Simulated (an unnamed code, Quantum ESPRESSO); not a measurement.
# Angle-resolved view of monolayer H-MoSe2, part 3 of 3

Aim: the bands that angle-resolved photoemission would see on monolayer H-MoSe2, and the vacuum level.

From the literature, measured:
- Band energy, conduction band minimum at K against Fermi level: 0.67 eV (scanning tunneling spectroscopy; MBE-grown single layer on graphite; 77 K; sample bias relative to Fermi level; depends on doping and substrate alignment, not intrinsic to ideal crystal). “Probing critical point energies of transition metal dichalcogenides: surprising indirect gap of single layer SL-WSe2”, 2014, arxiv:1412.8487.
- Band energy, valence band maximum at K above valence band state at Gamma: 0.4 eV (constant-current scanning tunnelling spectroscopy; MBE-grown monolayer on graphite; 77 K; K-point edge taken as mid-point of the transition from TMD to graphite states in constant-current spectroscopy). “Visualizing Band Offsets and Edge States in Bilayer-Monolayer Transition Metal Dichalcogenides Lateral Heterojunction”, 2015, arxiv:1512.01707.
- Band energy, top valence band (band 1) at Gamma, depth below VBM at K: 0.39 eV (ARPES, 70 eV photons; ~0.8 ML film on bilayer graphene/SiC; ARPES from earlier work by some of the same group; 40 K; ARPES value from a different measurement than the STS data; monolayer on substrate). Quoted in “Observation of giant bandgap renormalization and excitonic effects in a monolayer transition metal dichalcogenide semiconductor”, 2014, arxiv:1404.2331.

The unnamed code and Quantum ESPRESSO 7.5; DFT, LDA, plane-wave PAW, default files, scalar-relativistic (the session's first sound run).

So far. Step 4 (Bands by layer): The largest force component on a free atom is 0.118 eV/Å. The relaxation held a dispersion term that this run leaves out, so the two needn't agree; the term doesn't enter the levels.

### 8. Quantum ESPRESSO: bands

The bands are solved at chosen points on the fixed potential, and their plane-wave coefficients give each state's share by layer.

bands.in reads:

```
&control
  calculation = 'bands'
  prefix = 'pes'
  outdir = './tmp'
  pseudo_dir = './pp'
  verbosity = 'high'
/
&system
  ibrav = 0
  nat = 3
  ntyp = 2
  ecutwfc = 40.0
  ecutrho = 200.0
  occupations = 'smearing'
  nbnd = 21
  smearing = 'fd'
  degauss = 0.00147
/
&electrons
  conv_thr = 1.8e-08
  mixing_beta = 0.3
  electron_maxstep = 120
  mixing_mode = 'local-TF'
  diago_full_acc = .true.
/
ATOMIC_SPECIES
Se 78.9710 se_lda_v1.uspp.F.UPF
Mo 95.9500 mo_lda_v1.uspp.F.UPF
CELL_PARAMETERS angstrom
 3.288000000 0.000000000 0.000000000
 -1.644000000 2.847491528 0.000000000
 0.000000000 0.000000000 18.225000000
ATOMIC_POSITIONS crystal
Se 0.666666667 0.333333333 0.589614180
Mo 0.333333333 0.666666667 0.500000000
Se 0.666666667 0.333333333 0.410385820
K_POINTS crystal
48
 0.33333333 0.33333333 0.00000000 1
 0.31666667 0.31666667 0.00000000 1
 0.30000000 0.30000000 0.00000000 1
 0.28333333 0.28333333 0.00000000 1
 0.26666667 0.26666667 0.00000000 1
 0.25000000 0.25000000 0.00000000 1
 ! [... 40 more points ...]
 0.36666667 0.26666667 0.00000000 1
 0.35000000 0.30000000 0.00000000 1
```

On the command line:

```console
OMP_NUM_THREADS=1 mpirun -n 4 pw.x -nk 4 -in bands.in > bands.out
```

A(k,E), total over k along the path and E. Zero: valence-band maximum.

Values in eV⁻¹, 12 rows by 16 columns, each cell a mean:
```
0.41 0.53 0.77 0.89 0.89 0.53 0.75 0.56 0.69 0.94 0.99 1.36 1.53 1.65 0.82 0.42
1.64 1.62 1.09 0.73 1.18 2.85 3.18 3.22 2.07 1.31 1.06 0.66 0.63 0.86 1.70 1.64
0.73 1.18 1.75 2.11 1.87 0.70 0.24 0.35 1.26 1.65 1.74 1.65 1.47 1.30 1.00 0.72
0.50 0.19 0.20 0.25 0.18 0.14 0.13 0.14 0.15 0.17 0.16 0.16 0.16 0.16 0.21 0.51
0.90 0.65 0.27 0.26 0.53 0.87 0.91 0.90 0.70 0.25 0.17 0.23 0.34 0.64 0.82 0.90
0.19 0.55 1.47 1.79 1.58 1.44 1.73 1.62 1.46 1.81 1.89 1.81 1.70 0.89 0.31 0.19
0.94 0.93 0.86 1.06 1.61 2.18 2.41 2.29 1.96 1.75 1.22 1.06 1.02 1.49 1.18 0.94
1.26 1.64 1.32 1.27 1.71 1.47 0.94 1.18 1.66 0.86 0.90 1.00 1.00 1.01 1.63 1.33
1.72 1.36 1.64 1.69 0.69 0.15 0.11 0.12 0.34 1.42 1.61 1.07 1.00 1.04 1.13 1.65
1.56 1.64 1.37 0.98 0.80 0.30 0.15 0.19 0.58 0.93 1.05 1.06 1.02 1.02 1.24 1.55
0.53 0.36 0.21 0.12 0.24 0.71 0.85 0.81 0.45 0.15 0.32 0.88 0.96 0.98 0.80 0.55
0.06 0.06 0.05 0.04 0.04 0.05 0.06 0.06 0.04 0.04 0.05 0.08 0.12 0.10 0.07 0.06
```
Columns: k along the path (Å⁻¹) from 0 to 3.01; rows upwards: E (eV) from -7.01 to 4.30.

Peaks of A(k,E) at the labelled points: for each region the eleven nearest the zero at most, each over 6 % of that point's highest, and the highest may be left out; weight and spread sum the levels within three half widths or 0.3 eV, so near peaks share levels. Peaks of the spectral function, the first 40 of 79 rows:

| point | weight on | E (eV) | A (1/eV) | weight near the peak | rms spread of levels (eV) |
| --- | --- | --- | --- | --- | --- |
| K | total | -5.17 | 2.322 | 1 | 0 |
| K | total | -4.59 | 2.468 | 1 | 0 |
| K | total | -4.05 | 2.478 | 1 | 0 |
| K | total | -3.41 | 2.494 | 1 | 0 |
| K | total | -2.93 | 2.434 | 1 | 0 |
| K | total | -2.03 | 2.245 | 1 | 0 |
| K | total | 0.01 | 2.182 | 1 | 0 |
| K | total | 1.49 | 2.207 | 1 | 0 |
| K | total | 2.73 | 2.338 | 1 | 0 |
| K | total | 3.25 | 2.333 | 1 | 0 |
| K | top | -5.17 | 0.613 | 0.259 | 0 |
| K | top | -4.59 | 0.79 | 0.327 | 0 |
| K | top | -4.05 | 0.729 | 0.293 | 0 |
| K | top | -3.39 | 0.655 | 0.249 | 0 |
| K | top | -2.91 | 0.933 | 0.402 | 0 |
| K | top | -2.03 | 0.633 | 0.28 | 0 |
| K | top | 0.01 | 0.246 | 0.11 | 0 |
| K | top | 1.49 | 0.126 | 0.051 | 0 |
| K | top | 2.73 | 0.631 | 0.284 | 0 |
| K | top | 3.25 | 0.344 | 0.137 | 0 |
| K | middle | -5.17 | 0.239 | 0.103 | 0 |
| K | middle | -4.57 | 0.162 | 0.053 | 0 |
| K | middle | -4.05 | 0.347 | 0.14 | 0 |
| K | middle | -3.41 | 0.681 | 0.307 | 0 |
| K | middle | -2.03 | 0.296 | 0.13 | 0 |
| K | middle | 0.01 | 1.296 | 0.603 | 0 |
| K | middle | 1.49 | 1.122 | 0.515 | 0 |
| K | middle | 2.75 | 0.54 | 0.205 | 0 |
| K | middle | 3.25 | 1.136 | 0.513 | 0 |
| Γ | total | -5.51 | 2.145 | 1 | 0 |
| Γ | total | -2.25 | 4.525 | 2 | 0 |
| Γ | total | -1.77 | 2.8 | 1 | 0 |
| Γ | total | -1.21 | 4.534 | 2 | 0 |
| Γ | total | -0.17 | 2.274 | 1 | 0 |
| Γ | total | 2.99 | 5.11 | 4 | 0.156 |
| Γ | total | 3.29 | 5.13 | 4 | 0.156 |
| Γ | top | -5.51 | 0.456 | 0.213 | 0 |
| Γ | top | -2.25 | 0.557 | 0.225 | 0 |
| Γ | top | -1.77 | 0.778 | 0.321 | 0 |
| Γ | top | -1.21 | 0.812 | 0.349 | 0 |

Levels are drawn here with a half width of 0.15 eV, so heights of A(k,E) don't compare between steps with other widths.

### 9. Cross-check between programs

Each program ran the same cell and functional with its own potentials and basis. Levels are from each run's zero of energy.

| quantity | unnamed code | QE |
| --- | --- | --- |
| ionisation potential, upper face (eV) | 5.64 | 5.65 |
| level at K (eV) | -2.03 | -2.03 |
| level at K (eV) | 0.00 | 0.00 |
| level at K (eV) | 1.48 | 1.48 |
| level at K (eV) | 2.73 | 2.73 |
| level at Γ (eV) | -2.26 | -2.26 |
| level at Γ (eV) | -1.77 | -1.77 |
| level at Γ (eV) | -1.21 | -1.21 |
| level at Γ (eV) | -0.18 | -0.18 |
| level at M (eV) | -1.79 | -1.79 |
| level at M (eV) | -0.67 | -0.67 |
| level at M (eV) | -0.66 | -0.66 |
| level at M (eV) | 1.96 | 1.96 |

### 10. Results

```json
{
  "ionisation potential": "5.64 eV",
  "electron affinity (Kohn–Sham)": "4.16 eV"
}
```

What this shows: The valence top of monolayer H-MoSe2 lies 5.64 eV below the vacuum and the lowest empty level 4.16 eV. The gap on the path is direct at K. The scalar-relativistic gap is 0.65 eV wider than in the crystal as given, the usual direction, since the bands that disperse along the stacking narrow in few sheets; relaxation of the sheet may add to it. At 21.2 eV the valence spectrum has its highest listed peaks within 10.8 eV at 0.7 eV (Mo 4d), 1.7 eV (Se 4p), 3.0 eV (Se 4p), 3.7 eV (Se 4p) and 4.9 eV (Se 4p). At 1486.7 eV the valence spectrum has its highest listed peaks within 13 eV at 0.7 eV (Mo 4d), 1.7 eV (Se 4p), 3.0 eV (Se 4p), 3.7 eV (Se 4p) and 12.6 eV (Se 4s). The shell named is the one with most of the intensity, cross sections included, not always the one with most states there. In the main run, from 1486.7 eV towards hard X-rays the Se 4s share grows by 36 points, as its cross section falls more slowly with photon energy than those of the shells it gains on. The plane-wave programs agree on the ionisation potential, upper face to 0.01 eV. Over the 12 levels in this table, those of QE differ from the unnamed code's by 0.002 eV on average and 0.007 eV at most, matching each to the nearest level within 0.3 eV. No difference from the measured values is worked out, since they weren't matched one to one with these outputs. The in-plane lattice is the parent's, not this functional's own, and band edges are sensitive to such strain. The affinity uses the Kohn–Sham gap, which is too small, so the true affinity is lower and the true ionisation potential usually higher.

[Logs are printed without paths, hosts, clocks, repeated set-up lines and the standing remarks that a program may print on its own settings, such as how far it seeks lower states.]

[Hosts, paths, dates, database ids (printed as entryN), source tags and the programs' standing remarks are cut or masked in the printed files.]

[Maps of the electrostatic potential energy from the unnamed code leave out the sawtooth potential of an applied field or a dipole correction, so their vacuum need not be flat; work functions include it.]
